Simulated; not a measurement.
## Formation energy and levels of the hydrogen on a lattice site H_S in Rb2Ni3S4 (Fmmm)

Aim: at which Fermi levels does H_S in Rb2Ni3S4 (Fmmm) change its charge? The model is a cell of 36 host atoms with 1 S taken out and 1 H put in.

Program: an electronic-structure code. Level of theory: place-levels on PBEsol runs: charge-transition levels and formation energies with image-charge correction and potential alignment at the atomic sites. Results are calculated unless marked as measured.

**1. The structure**

The cell holds 36 atoms: 8 Rb, 12 Ni, 15 S and 1 H. Its edges and angles: a = 11.438 Å, b = 11.438 Å, c = 7.399 Å, α = 101.5°, β = 101.5°, γ = 118.9°. It derives from Rb2Ni3S4 (space group Fmmm). Nearest the centre at fractional (0.468, 0.636, 0.209): H17 at 0.00 Å, Ni30 at 2.18 Å, Ni13 at 2.19 Å, Ni32 at 2.19 Å, S18 at 2.84 Å, S24 at 3.30 Å, S6 at 3.33 Å, S33 at 3.33 Å.

As a file:

```xyz
36
Lattice="5.8096 9.8528 0.0000 5.8096 -9.8528 0.0000 -2.9048 0.0000 -6.8047" Properties=species:S:1:pos:R:3 pbc="T T T"
Rb    0.0000    0.0000   -4.6401
Rb    2.9048    0.0000   -2.1646
Ni    0.0000    0.0000    0.0000
Ni    1.4524    2.4632    0.0000
Ni    1.4524   -2.4632    0.0000
S     2.9048   -3.2741   -1.4204
S     0.0000   -3.2741   -5.3843
S     2.9048    3.2741   -1.4204
S     0.0000    3.2741   -5.3843
Rb    2.9048   -4.9264   -4.6401
Rb    5.8096   -4.9264   -2.1646
Ni    2.9048   -4.9264    0.0000
Ni    4.3572   -2.4632    0.0000
Ni    4.3572   -7.3896    0.0000
S     5.8096   -8.2005   -1.4204
S     2.9048   -8.2005   -5.3843
H     5.8096   -1.6523   -1.4204
S     2.9048   -1.6523   -5.3843
Rb    2.9048    4.9264   -4.6401
Rb    5.8096    4.9264   -2.1646
Ni    2.9048    4.9264    0.0000
Ni    4.3572    7.3896    0.0000
Ni    4.3572    2.4632    0.0000
S     5.8096    1.6523   -1.4204
S     2.9048    1.6523   -5.3843
S     5.8096    8.2005   -1.4204
S     2.9048    8.2005   -5.3843
Rb    5.8096    0.0000   -4.6401
Rb    8.7144    0.0000   -2.1646
Ni    5.8096    0.0000    0.0000
Ni    7.2620    2.4632    0.0000
Ni    7.2620   -2.4632    0.0000
S     8.7144   -3.2741   -1.4204
S     5.8096   -3.2741   -5.3843
S     8.7144    3.2741   -1.4204
S     5.8096    3.2741   -5.3843
```

Screening for the image-charge correction: ε∞ = (8.51, 8.48, 4.74), ε0 = (11.03, 10.99, 8.53), computed on the host (DFPT, PBEsol).

The cell's shortest repeat is 7.4 Å.

**2. Charge states**

A transition level is the Fermi level at which two charge states cost the same, so each charge needs its own total energy, at its own relaxed structure.

Each atom starts 0.05 Å or so off its site in a random direction. Forces are taken at one point at (¼, ¼, ¼). The cell holds 1 electron more than the neutral one, with a uniform background that keeps it neutral on the whole.

One state's input; the others differ in charge, spin, start and seed, and in occupations where the table says so.

Input file qm1.relax/input.yaml:

```yaml
crystal:
  lattice:
    - [2.90478861, 4.92638662, 0.0]
    - [2.90478861, -4.92638662, 0.0]
    - [-2.90478861, 0.0, -6.80468821]
  atoms:
    - { symbol: Rb, position: [0.34094938, 0.34094938, 0.68189876] }
    - { symbol: Rb, position: [0.65905062, 0.65905062, 0.31810124] }
    - { symbol: Ni, position: [0.0, 0.0, 0.0] }
    - { symbol: Ni, position: [0.5, 0.0, 0.0] }
    - { symbol: Ni, position: [0.0, 0.5, 0.0] }
    - { symbol: S, position: [0.27206653, 0.93666548, 0.20873202] }
    - { symbol: S, position: [0.06333452, 0.72793347, 0.79126798] }
    - { symbol: S, position: [0.93666548, 0.27206653, 0.20873202] }
    - { symbol: S, position: [0.72793347, 0.06333452, 0.79126798] }
  supercell: [2, 2, 1]
  defects: [{ substitution: { at: 16, symbol: H } }]
total_charge: -1
basis:
  ecutwfc: 420
  xc_grid: 2
hamiltonian:
  xc: pbesol
kpoints:
  mp_grid: { grid: [1, 1, 1], shift: [0.25, 0.25, 0.25] }
scf:
  occupations: { method: fixed }
  max_iter: 100
output:
  forces: true
  charged_corrections: { epsilon: [8.51, 8.48, 4.74], static_epsilon: [11.03, 10.99, 8.53] }
relax:
  f_tol: 0.01
  max_steps: 80
  random_displacement: { amplitude: 0.05, seed: 6743 }
checkpoint:
  write: "../qm1.relax.run"
  compress: false
  write_wavefunctions: true
  write_every: 100000
```

Command:

```console
dft run input.yaml --threads 4 --pin off --max-ram 6594MiB --backend cpu --events-out ev --progress --plain --runs-dir out
```

The relaxed structure is kept and the sampling changed to a 2×2×2 shifted mesh.

The run of this state that the levels use, under PBEsol:

Input file qm1.point/input.yaml:

```yaml
crystal:
  checkpoint: "../qm1.relax.run"
  host: checkpoint
total_charge: -1
basis:
  ecutwfc: 420
  xc_grid: 2
hamiltonian:
  xc: pbesol
kpoints:
  mp_grid: { grid: [2, 2, 2], shift: [0.5, 0.5, 0.5] }
scf:
  occupations: { method: fermi_dirac, width: 0.01 }
  max_iter: 100
output:
  forces: true
  eigenvalues: true
  charged_corrections:
    epsilon: [8.51, 8.48, 4.74]
    static_epsilon: [11.03, 10.99, 8.53]
    defect_position: [0.468214, 0.635822, 0.208071]
  eigenstates: { localisation: true }
  populations: true
  band_densities: [{ bands: [v1, v1] }, { bands: [c1, c1] }]
  write_density: true
  write_potential: true
  volumetric_format: npy
checkpoint:
  read: "../qm1.relax.run"
  write: "../qm1.point.run"
  compress: false
  write_wavefunctions: false
  write_every: 100000
```

Relaxations under PBEsol at one point at (¼, ¼, ¼); times on 4 threads of Arm Neoverse V2, shared host:

| charge | moment (μB) | occupations | outcome | steps | largest displacement against the far atoms (Å) | time |
| --- | --- | --- | --- | --- | --- | --- |
| −1 | 0 | fixed | converged | 10 | 0.74 | 1.7 min |
| 0 | 1 | fixed | converged | 9 | 0.68 | 3.6 min |
| +1 | 0 | fixed | converged | 9 | 0.62 | 88 s |
| +2 | 1 | fixed | converged | 13 | 0.61 | 5.5 min |

Single points under PBEsol at a 2×2×2 shifted mesh; times on 4 threads of Arm Neoverse V2, shared host:

| charge | moment (μB) | occupations | outcome | time |
| --- | --- | --- | --- | --- |
| −1 | 0 | fermi-dirac | converged | 45 s |
| 0 | 1 | fermi-dirac | converged | 2.1 min |
| +1 | 0 | fermi-dirac | converged | 57 s |
| +2 | 1 | fermi-dirac | converged | 2.3 min |

Distances (Å) from H17 to the nearest atoms after relaxation with PBEsol:

| charge | moment (μB) | 1. | 2. | 3. | 4. | 5. | 6. |
| --- | --- | --- | --- | --- | --- | --- | --- |
| −1 | 0 | Ni 1.67 | Ni 1.76 | Ni 1.93 | S 2.45 | S 3.03 | S 3.11 |
| 0 | 1 | Ni 1.73 | Ni 1.75 | Ni 1.87 | S 2.44 | S 3.09 | S 3.12 |
| +1 | 0 | Ni 1.77 | Ni 1.78 | Ni 1.81 | S 2.44 | S 3.13 | S 3.13 |
| +2 | 1 | Ni 1.78 | Ni 1.78 | Ni 1.81 | S 2.44 | S 3.14 | S 3.15 |

**3. Levels against the band edges, PBEsol**

A charged cell interacts with its images and the background, and its potential has another zero than the host's. place-levels removes the first by a point-charge model, screened by the static dielectric constant since the ions have relaxed around the charge, and the second by comparing potentials at atoms far from the defect.

The host is a run of the defect-free crystal in the same cutoffs, grids and k-points, so that basis and sampling errors cancel in part in the differences. The host is run in a cell of 9 atoms on a matching mesh. Its band edges are searched through the zone by a band path, so the gap is smaller than, or equal to, that on the mesh. Chemical potentials are energies per atom of S (S12 rings, Pnnm, not the stable S8 form) and H (H2 molecule), run with the same functional and cutoff.

Input file levels.point.yaml:

```yaml
host:
  run: host.point.run
states: [qm1.point.run, q0_M1.point.run, qp1.point.run, qp2_M1.point.run]
geometry_from:
  qm1.point.run: qm1.relax.run
  q0_M1.point.run: q0_M1.relax.run
  qp1.point.run: qp1.relax.run
  qp2_M1.point.run: qp2_M1.relax.run
  host.point.run: host.relax.run
chemical_potentials:
  S:
    energy: -884.879081
    dataset: "<sha256 of the dataset>"
  H:
    energy: -15.609288
    dataset: "<sha256 of the dataset>"
```

Command:

```console
dft place-levels levels.point.yaml -- --threads 4 --pin off --max-ram 6594MiB
```

Numbers of over 12 decimals in the logs are rounded to 6 here.

What it wrote:

```text
[... repeated set-up lines and file paths are left out, and long positions are rounded to six places ...]
(+2/+1) 0.002 eV beneath the valence edge (-0.209 eV without the band-filling correction), in the valence band
(+1/0) 0.376 eV above the valence edge, 0.339 eV under the conduction edge
(0/-1) 0.768 eV above the valence edge (+0.846 eV without the band-filling correction), in the conduction band
formation energy of charge +2: +1.643 eV with the Fermi level at the valence edge
formation energy of charge +1: +1.640 eV with the Fermi level at the valence edge
formation energy of charge 0: +2.016 eV with the Fermi level at the valence edge
formation energy of charge -1: +2.785 eV with the Fermi level at the valence edge
  edges by pbesol, gap 0.715 eV; the host is sampled to repeats of 23.24 Å
  the defect's cells are sampled to repeats of 23.24 Å, like sampling
  charge +2: -108725.4879 eV with its correction of -0.337 eV, at epsilon [11.03, 10.99, 8.53], aligned at sites: -0.6045 eV, mean over 24 atomic sites at or beyond 3.70 Å from the host's site at [0.4683, 0.6360, 0.2087] by the defect at [0.4682, 0.6358, [...]
  states[3] (qp2_M1.point.run): levels filled in part (TS 0.001 eV): its energy is of no whole electron's
  charge +1: -108718.1542 eV with its correction of -0.121 eV, at epsilon [11.03, 10.99, 8.53], aligned at sites: -0.3388 eV, mean over 24 atomic sites at or beyond 3.70 Å from the host's site at [0.4683, 0.6360, 0.2087] by the defect at [0.4682, 0.6358, [...]
  charge 0: +0.000 eV for its dipole among its images, +0.000 omitted
  charge -1: -108701.8469 eV with its correction of +0.347 eV, at epsilon [11.03, 10.99, 8.53], aligned at sites: -0.1287 eV, mean over 24 atomic sites at or beyond 3.70 Å from the host's site at [0.4683, 0.6360, 0.2087] by the defect at [0.4682, 0.6358, [...]
  states[0] (qm1.point.run): levels filled in part (TS 0.004 eV): its energy is of no whole electron's
  of states[3] (qp2_M1.point.run): how wide its charge is, is not read beside other atoms or cores, and a band state would take no correction. [...]
  of states[2] (qp1.point.run): how wide its charge is, is not read beside other atoms or cores, and a band state would take no correction. [...]
  of states[1] (q0_M1.point.run): its displacements don't fall off away from the defect: farther atoms stand 0.048 Å off the host's places. [...]
  of states[0] (qm1.point.run): how wide its charge is, is not read beside other atoms or cores, and a band state would take no correction. [...]
```

Run time: 0.19 s. Hardware: 4 threads of Arm Neoverse V2, shared host.

Under PBEsol the gap is 0.71 eV, (+2/+1) 0.00 (with band filling), (+1/0) 0.38, (0/−1) 0.77 (outside the gap) (with band filling) eV.

Levels between the charges placed, in eV above the valence top:

|  | gap (eV) | (+2/+1) | (+1/0) | (0/−1) |
| --- | --- | --- | --- | --- |
| PBEsol | 0.71 | 0.00 | 0.38 | 0.77 |

Corrections by state:

| charge | moment (μB) | image terms and alignment (eV) | band filling (eV) | ε used | over the lowest of its charge, as the program ranks them, band filling apart (eV) |
| --- | --- | --- | --- | --- | --- |
| +2 | 1.0 | -0.337 | -0.207 | principal values (8.53, 10.99, 11.03) | 0.000 |
| +1 | 0.0 | -0.121 | - | principal values (8.53, 10.99, 11.03) | 0.000 |
| 0 | 1.0 | 0.000 | - | - | 0.000 |
| −1 | 0.0 | 0.347 | -0.077 | principal values (8.53, 10.99, 11.03) | 0.000 |

From the program's caveats on the states, each cut to its opening words:

- charge +2 (1 μB), +1, −1: how wide its charge is, is not read beside other atoms or cores, and a band state would take no correction
- charge +2 (1 μB): a band-filling correction moves a carrier to the host's band edge, which changes its energy by -0.207 eV
- charge +2 (1 μB): its alignment with the host at atomic sites is doubtful: the mean over the far sites moves by +0.0878 eV from their farther parts to their nearer, more than [...]
- charge +2 (1 μB): the far atoms show a dipole or second moment of the defect's charge, for which the correction takes or leaves out 0.146 eV: further moments aren't read, and [...]
- charge +2 (1 μB): its displacements don't fall off away from the defect: farther atoms stand 0.075 Å off the host's places
- charge +1: its displacements don't fall off away from the defect: farther atoms stand 0.041 Å off the host's places
- charge 0 (1 μB): its displacements don't fall off away from the defect: farther atoms stand 0.048 Å off the host's places
- charge −1: a band-filling correction moves a carrier to the host's band edge, which changes its energy by -0.077 eV
- charge −1: the host's ions (past the first shell or, of a walk that freed a part, those that it held) aren't shown at rest: they stand up to 0.315 Å off their sites, 3.96 [...]
- charge −1: its displacements don't fall off away from the defect: farther atoms stand 0.047 Å off the host's places

Chemical potentials of the elements' reference phases, run alike. Formation energies (elemental references), with the Fermi level at the valence top and at the conduction bottom (gap 0.71 eV):

| charge | at valence top (eV) | at conduction bottom (eV) | correction included (eV) |
| --- | --- | --- | --- |
| +2 | 1.64 | 3.07 | -0.54 |
| +1 | 1.64 | 2.36 | -0.12 |
| 0 | 2.02 | 2.02 | 0.00 |
| −1 | 2.78 | 2.07 | 0.27 |

```json
{"Fermi level (eV)": "0.00", "lowest formation energy (eV)": "1.64"}
{"Fermi level (eV)": "0.06", "lowest formation energy (eV)": "1.71"}
{"Fermi level (eV)": "0.13", "lowest formation energy (eV)": "1.77"}
{"Fermi level (eV)": "0.19", "lowest formation energy (eV)": "1.84"}
{"Fermi level (eV)": "0.26", "lowest formation energy (eV)": "1.90"}
{"Fermi level (eV)": "0.32", "lowest formation energy (eV)": "1.97"}
{"Fermi level (eV)": "0.39", "lowest formation energy (eV)": "2.02"}
{"Fermi level (eV)": "0.46", "lowest formation energy (eV)": "2.02"}
{"Fermi level (eV)": "0.52", "lowest formation energy (eV)": "2.02"}
{"Fermi level (eV)": "0.59", "lowest formation energy (eV)": "2.02"}
{"Fermi level (eV)": "0.65", "lowest formation energy (eV)": "2.02"}
{"Fermi level (eV)": "0.71", "lowest formation energy (eV)": "2.02"}
```

**4. The same at the relaxations' own k-points**

The relaxations' own energies give the levels at their sampling, for comparison.

Input file levels.relax_mesh.yaml:

```yaml
host:
  run: host.relax.run
states: [qm1.relax.run, q0_M1.relax.run, qp1.relax.run, qp2_M1.relax.run]
chemical_potentials:
  S:
    energy: -884.879081
    dataset: "<sha256 of the dataset>"
  H:
    energy: -15.609288
    dataset: "<sha256 of the dataset>"
```

Command:

```console
dft place-levels levels.relax_mesh.yaml -- --threads 4 --pin off --max-ram 6594MiB
```

What it wrote:

```text
[...]
(+1/0) 0.362 eV above the valence edge, 0.354 eV under the conduction edge
[...]
formation energy of charge +2: +1.627 eV with the Fermi level at the valence edge
formation energy of charge +1: +1.626 eV with the Fermi level at the valence edge
formation energy of charge 0: +1.989 eV with the Fermi level at the valence edge
formation energy of charge -1: +2.733 eV with the Fermi level at the valence edge
  edges by pbesol, gap 0.717 eV; the host is sampled to repeats of 14.80 Å
[... the lines on each state left out ...]
```

Wall time 0.1 s (4 threads).

Levels between neighbouring charges, in eV above the valence top:

|  | gap (eV) | (+2/+1) | (+1/0) | (0/−1) |
| --- | --- | --- | --- | --- |
| one point at (¼, ¼, ¼) | 0.72 | 0.00 | 0.36 | 0.74 |
| a 2×2×2 shifted mesh | 0.71 | 0.00 | 0.38 | 0.77 |

Going from one point at (¼, ¼, ¼) to a 2×2×2 shifted mesh moves the levels that carry no band-filling term by up to 0.01 eV and formation energies against the elements by up to 0.05 eV; band-filling terms, which differ between samplings, are in these energies.

**5. Placing the levels, LDA**

LDA on the same structure is run to see how far the result rests on the functional, though not on the errors that semilocal functionals share; the sampling changes too, to one point at (¼, ¼, ¼), so differences hold both changes.

qm1.lda/input.yaml, as its differences from qm1.point/input.yaml of step 2:

```diff
@@ -8,5 +8,5 @@
 hamiltonian:
-  xc: pbesol
+  xc: lda
 kpoints:
-  mp_grid: { grid: [2, 2, 2], shift: [0.5, 0.5, 0.5] }
+  mp_grid: { grid: [1, 1, 1], shift: [0.25, 0.25, 0.25] }
 scf:
@@ -28,4 +28,3 @@
 checkpoint:
-  read: "../qm1.relax.run"
-  write: "../qm1.point.run"
+  write: "../qm1.lda.run"
   compress: false
```

The job ended after 21 s (4 threads; peak memory 1.2 GiB; 78 s of CPU time).

Input file levels.lda.yaml:

```yaml
host:
  run: host.lda.run
states: [qm1.lda.run, q0_M1.lda.run, qp1.lda.run, qp2_M1.lda.run]
geometry_from:
  qm1.lda.run: qm1.relax.run
  q0_M1.lda.run: q0_M1.relax.run
  qp1.lda.run: qp1.relax.run
  qp2_M1.lda.run: qp2_M1.relax.run
  host.lda.run: host.relax.run
```

Command:

```console
dft place-levels levels.lda.yaml -- --threads 4 --pin off --max-ram 6594MiB
```

What it wrote:

```text
(+2/+1) 0.000 eV above the valence edge (-0.226 eV without the band-filling correction), 0.666 eV under the conduction edge
(+1/0) 0.397 eV above the valence edge, 0.268 eV under the conduction edge
[...]
edges by lda, gap 0.666 eV; the host is sampled to repeats of 14.80 Å
[... the lines on each state left out ...]
```

Wall time 0.19 s (4 threads).

Under LDA the gap is 0.67 eV, (+2/+1) 0.00 (with band filling), (+1/0) 0.40, (0/−1) 0.71 (outside the gap) (with band filling) eV.

**6. A changed set-up**

A choice is tested by changing it alone.

levels.try0.yaml is levels.point.yaml with these lines changed:

```diff
+epsilon: 9.3
+static_epsilon: 13.45
```

Command:

```console
dft place-levels levels.try0.yaml -- --threads 4 --pin off --max-ram 6594MiB
```

What it wrote:

```text
(+2/+1) 0.013 eV above the valence edge, 0.702 eV under the conduction edge
(+1/0) 0.418 eV above the valence edge, 0.297 eV under the conduction edge
[...]
formation energy of charge +2: +1.586 eV with the Fermi level at the valence edge
formation energy of charge +1: +1.598 eV with the Fermi level at the valence edge
formation energy of charge 0: +2.016 eV with the Fermi level at the valence edge
formation energy of charge -1: +2.785 eV with the Fermi level at the valence edge
  edges by pbesol, gap 0.715 eV; the host is sampled to repeats of 23.24 Å
[... the lines on each state left out ...]
```

Wall time 0.19 s (4 threads of Arm Neoverse V2, shared host).

The change: single dielectric constants in place of the tensors, a third over their means.

Levels in eV above the valence top; the changed ones are not the defect's:

|  | gap (eV) | (+2/+1) | (+1/0) | (0/−1) |
| --- | --- | --- | --- | --- |
| changed | 0.71 | 0.01 | 0.42 | 0.77 |
| as set up | 0.71 | 0.00 | 0.38 | 0.77 |

The largest shift is 0.04 eV, band-filling terms included.

**7. Cost and result**

Levels between neighbouring charges, in eV above each run's own valence top:

|  | gap (eV) | (+2/+1) | (+1/0) | (0/−1) | CPU time a state at this stage (restarts are quicker than cold starts) |
| --- | --- | --- | --- | --- | --- |
| PBEsol, 2×2×2 shifted mesh | 0.71 | 0.00 | 0.38 | 0.77 | 5.9 min |
| LDA on PBEsol structures, (¼, ¼, ¼) | 0.67 | 0.00 | 0.40 | 0.71 | 2.4 min |

**8. Outcome**

| Property | Result |
| --- | --- |
| gap of the host | 0.71 eV (PBEsol) |
| level (plus 2/plus 1) | 0.00 eV below the valence top (-0.21 eV above the valence top without the band-filling term) |
| level (plus 1/0) | 0.38 eV above the valence top |
| level (0/minus 1) | 0.77 eV above the valence top, past the conduction bottom (0.85 eV above the valence top without the band-filling term) |
| lowest of the charges placed, just above the valence top (0.02 eV) | +1 |
| lowest of the charges placed, just below the conduction bottom (0.02 eV) | 0 |
| lowest formation energy at mid-gap of the charges run, elemental references | 2.00 eV |

In words: Of the charges placed (−1, 0, +1 and +2), the lowest changes at 0.38 eV (+1/0) above the valence top, in a gap of 0.71 eV. States placed: +2 at 1 μB; +1 at 0 μB; 0 at 1 μB; −1 at 0 μB. Other spin states or structures, where not listed, weren't placed. The program finds carriers beyond a band edge of the host and adds a band-filling term at charge −1 (-0.08 eV) and +2 (-0.21 eV); steps to such a charge show no bound level, and a defect level inside a band would be read the same way. H is taken at its element; compounds, which aren't counted here, bound the chemical potentials and would shift these formation energies. Going from one point at (¼, ¼, ¼) to a 2×2×2 shifted mesh moves the levels that carry no band-filling term by up to 0.01 eV and formation energies against the elements by up to 0.05 eV; band-filling terms, which differ between samplings, are in these energies. Charge +1 ran without spin polarisation alone, with filled and empty levels under 1 eV apart; a triplet, if lower, would move its levels. The program doubts the alignment of potentials for at least one state, a sign that the cell is small. Keep in mind: the images are only 7.4 Å apart; PBEsol makes the gap too small and tends to spread out bound carriers; force components of up to 0.13 eV/Å remain in a run at the final settings.

[Logs are printed without paths, hosts, clocks, repeated set-up lines and the standing remarks that a program may print on its own settings, such as how far it seeks lower states.]

[Hosts, paths, dates, database ids (printed as entryN), source tags and the programs' standing remarks are cut or masked in the printed files.]

[Where a table of states has a column of steps, it counts the stored structures, which are thinned; the runs took as many ionic steps or more.]

[A defect's name tells the site on which it was built; relaxed atoms can leave that site.]

[For some hosts the program warned that the k-mesh of the response run may be too coarse for force constants and the static dielectric constant; such warnings are not shown here.]
